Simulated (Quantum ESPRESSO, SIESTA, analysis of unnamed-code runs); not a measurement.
## H_i (antibonding, by As) in AlAs (F-43m): levels and formation energies (SIESTA)

Question: at which Fermi levels does H_i (antibonding, by As) in AlAs (F-43m) change its charge? Model: a cell of 54 host atoms with 1 H put in.

Method: SIESTA numerical-orbital DFT, PBEsol, DZP basis, PseudoDojo 0.4.1 potentials converted to PSML; charged supercells in a uniform background, point-charge correction with alignment at far sites; the defect is named by its starting site, which the atom put in leaves on relaxing, at some charges or all, in SIESTA 5.4.2.

## (1) Set-up

The cell holds 55 atoms: 27 Al, 27 As and 1 H. Its edges and angles: a = 12.091 Å, b = 12.091 Å, c = 12.091 Å, α = 59.9°, β = 59.9°, γ = 59.9°. It derives from AlAs (space group F-43m). Nearest the centre at fractional (0.469, 0.469, 0.261): H55 at 0.00 Å, As28 at 1.54 Å, Al33 at 2.43 Å, Al45 at 2.43 Å, Al27 at 2.43 Å, As32 at 2.91 Å, As44 at 2.91 Å, As26 at 2.92 Å.

As a file:

```xyz
55
Lattice="0.0079 8.5500 8.5500 8.5500 0.0079 8.5500 8.5500 8.5500 0.0079" Properties=species:S:1:pos:R:3 pbc="T T T"
Al    0.0004    0.0004    0.0004
As    1.4252    1.4252    1.4252
Al    2.8504    2.8504    0.0030
As    4.2752    4.2752    1.4278
Al    5.7004    5.7004    0.0056
As    7.1252    7.1252    1.4305
Al    2.8504    0.0030    2.8504
As    4.2752    1.4278    4.2752
Al    5.7004    2.8530    2.8530
As    7.1252    4.2778    4.2778
Al    8.5503    5.7030    2.8556
As    9.9752    7.1278    4.2805
Al    5.7004    0.0056    5.7004
As    7.1252    1.4305    7.1252
Al    8.5503    2.8556    5.7030
As    9.9752    4.2805    7.1278
Al   11.4003    5.7056    5.7056
As   12.8252    7.1304    7.1304
Al    0.0030    2.8504    2.8504
As    1.4278    4.2752    4.2752
Al    2.8530    5.7004    2.8530
As    4.2778    7.1252    4.2778
Al    5.7030    8.5503    2.8556
As    7.1278    9.9752    4.2805
Al    2.8530    2.8530    5.7004
As    4.2778    4.2778    7.1252
Al    5.7030    5.7030    5.7030
As    7.1278    7.1278    7.1278
Al    8.5530    8.5530    5.7056
As    9.9778    9.9778    7.1304
Al    5.7030    2.8556    8.5503
As    7.1278    4.2805    9.9752
Al    8.5530    5.7056    8.5530
As    9.9778    7.1304    9.9778
Al   11.4029    8.5556    8.5556
As   12.8278    9.9804    9.9804
Al    0.0056    5.7004    5.7004
As    1.4305    7.1252    7.1252
Al    2.8556    8.5503    5.7030
As    4.2805    9.9752    7.1278
Al    5.7056   11.4003    5.7056
As    7.1304   12.8252    7.1304
Al    2.8556    5.7030    8.5503
As    4.2805    7.1278    9.9752
Al    5.7056    8.5530    8.5530
As    7.1304    9.9778    9.9778
Al    8.5556   11.4029    8.5556
As    9.9804   12.8278    9.9804
Al    5.7056    5.7056   11.4003
As    7.1304    7.1304   12.8252
Al    8.5556    8.5556   11.4029
As    9.9804    9.9804   12.8278
Al   11.4056   11.4056   11.4056
As   12.8304   12.8304   12.8304
H     6.2415    6.2415    8.0141
```

Screening for the image-charge correction: ε∞ = 10.53, ε0 = 12.59, from a response run on this crystal (DFPT, PBEsol, Quantum ESPRESSO) at that run's own cell.

The cell's shortest repeat is 12.1 Å.

The primitive cell was relaxed at this level beforehand, to 46.23 Å³.

The defect-free supercell was relaxed beforehand, from displaced atoms: they ended at most 0.01 Å from the sites they started about, so the symmetric structure holds.

## (2) Band edges

Levels are counted from the valence top, which comes from the unit cell, dense mesh; the energy of the host comes from the defect-free supercell at the defects' own k-points, so that the host's part of the sampling error cancels.

host.fdf reads:

```
SystemName                      AlAs
SystemLabel                     host
NumberOfSpecies                 2
NumberOfAtoms                   2
%block ChemicalSpeciesLabel
  1   13 Al
  2   33 As
%endblock ChemicalSpeciesLabel
LatticeConstant                 1.0 Ang
%block LatticeVectors
     0.002620000     2.849984000     2.849984000
     2.849984000     0.002620000     2.849984000
     2.849984000     2.849984000     0.002620000
%endblock LatticeVectors
AtomicCoordinatesFormat         Fractional
%block AtomicCoordinatesAndAtomicSpecies
     0.000068741     0.000068741     0.000068741  1
     0.249926875     0.249926875     0.249926875  2
%endblock AtomicCoordinatesAndAtomicSpecies
%block kgrid.MonkhorstPack
   10   0   0  0.00
    0  10   0  0.00
    0   0  10  0.00
%endblock kgrid.MonkhorstPack
XC.Functional                   GGA
XC.Authors                      PBEsol
PAO.BasisSize                   DZP
PAO.EnergyShift                 0.005 Ry
Mesh.Cutoff                     300 Ry
OccupationFunction              FD
ElectronicTemperature           0.01 eV
MaxSCFIterations                150
SCF.MustConverge                true
SCF.Mixer.Method                Pulay
SCF.Mixer.Weight                0.2
SCF.Mixer.History               10
SCF.DM.Tolerance                1.0e-4
SCF.H.Tolerance                 1.0e-3 eV
WriteForces                     true
Charge.Mulliken                 end
```

Run with:

```bash
OMP_NUM_THREADS=1 siesta host.fdf > host.out
```

Output:

```text
Version         : 5.4.2

                           ***********************
                           *  WELCOME TO SIESTA  *
                           ***********************

[...]
reinit: Reading from file host.fdf

reinit: -----------------------------------------------------------------------
reinit: System Name: AlAs
reinit: -----------------------------------------------------------------------
reinit: System Label: host
reinit: -----------------------------------------------------------------------

initatom: Reading input for the pseudopotentials and atomic orbitals ----------
Species number:   1 Atomic number:   13 Label: Al
Species number:   2 Atomic number:   33 Label: As

[... pseudopotential checks and orbital generation ...]

prinput: Basis input

PAO.BasisType split

%block ChemicalSpeciesLabel
    1   13 Al                      # Species index, atomic number, species label
    2   33 As                      # Species index, atomic number, species label
%endblock ChemicalSpeciesLabel

%block PAO.Basis                 # Define Basis set
# WARNING: This information might be incomplete!
[...]
(Free)E + p*V (eV/cell)    -2945.8793
Target enthalpy (eV/cell)    -2945.8670
[...]
siesta: Final energy (eV):
siesta:  Band Struct. =    -477.781106
siesta:       Kinetic =    2094.732736
siesta:       Hartree =    1025.460157
siesta:         Exch. =    -629.533925
siesta:         Corr. =     -39.760155
siesta:   Exch.-corr. =    -669.294080
siesta:  Ion-electron =   -4159.135716
siesta:       Ion-ion =   -1237.630123
siesta:         Total =   -2945.867026
siesta:         Fermi =      -4.866409
[...]
siesta: Stress tensor (static) (eV/Ang**3):
siesta:     0.000267   -0.000277   -0.000277
siesta:    -0.000277    0.000267   -0.000277
siesta:    -0.000277   -0.000277    0.000267
[...]
siesta: Cell volume =         46.233628 Ang**3
[...]
siesta: Pressure (static):
siesta:                Solid            Molecule  Units
siesta:          -0.00000290         -0.00000292  Ry/Bohr**3
siesta:          -0.00026654         -0.00026794  eV/Ang**3
siesta:          -0.42704974         -0.42929517  kBar
[...]
mulliken: Qtot =       18.000

Mulliken Atomic Populations:
Atom #   charge [q] valence [e]  Species
     1    -0.460703    3.460703  Al
     2     0.460703   14.539297  As
 Total     0.000000

Job completed
```

Elapsed: 19 s, on 1 MPI rank of Arm Neoverse V1, shared host; peak memory 0.21 GiB.

The gap at this level is 1.52 eV.

Test of the sampling: at one point at (¼, ¼, ¼) the host's energy lies 98 meV an atom above its value on the primitive cell's dense mesh, too far, so all defect runs take a 2×2×2 mesh.

(Part 1 of 3 ends here.)

[Logs are printed without paths, hosts, clocks, repeated set-up lines and the standing remarks that a program may print on its own settings, such as how far it seeks lower states.]

[Hosts, paths, dates, database ids (printed as entryN), source tags and the programs' standing remarks are cut or masked in the printed files.]

[For some hosts the program warned that the k-mesh of the response run may be too coarse for force constants and the static dielectric constant; such warnings are not shown here.]

[Charge tables in the logs are Mulliken or Hirshfeld populations, whose sizes and signs can differ; where basis functions stand at a vacancy, SIESTA counts their charge against the missing atom's valence.]

[In relaxation paths of CP2K, step 0 can be the structure after the first move, since the trajectory file begins there, and the last row can be the final structure solved once more.]

[This study's Quantum ESPRESSO runs used version 7.5.]
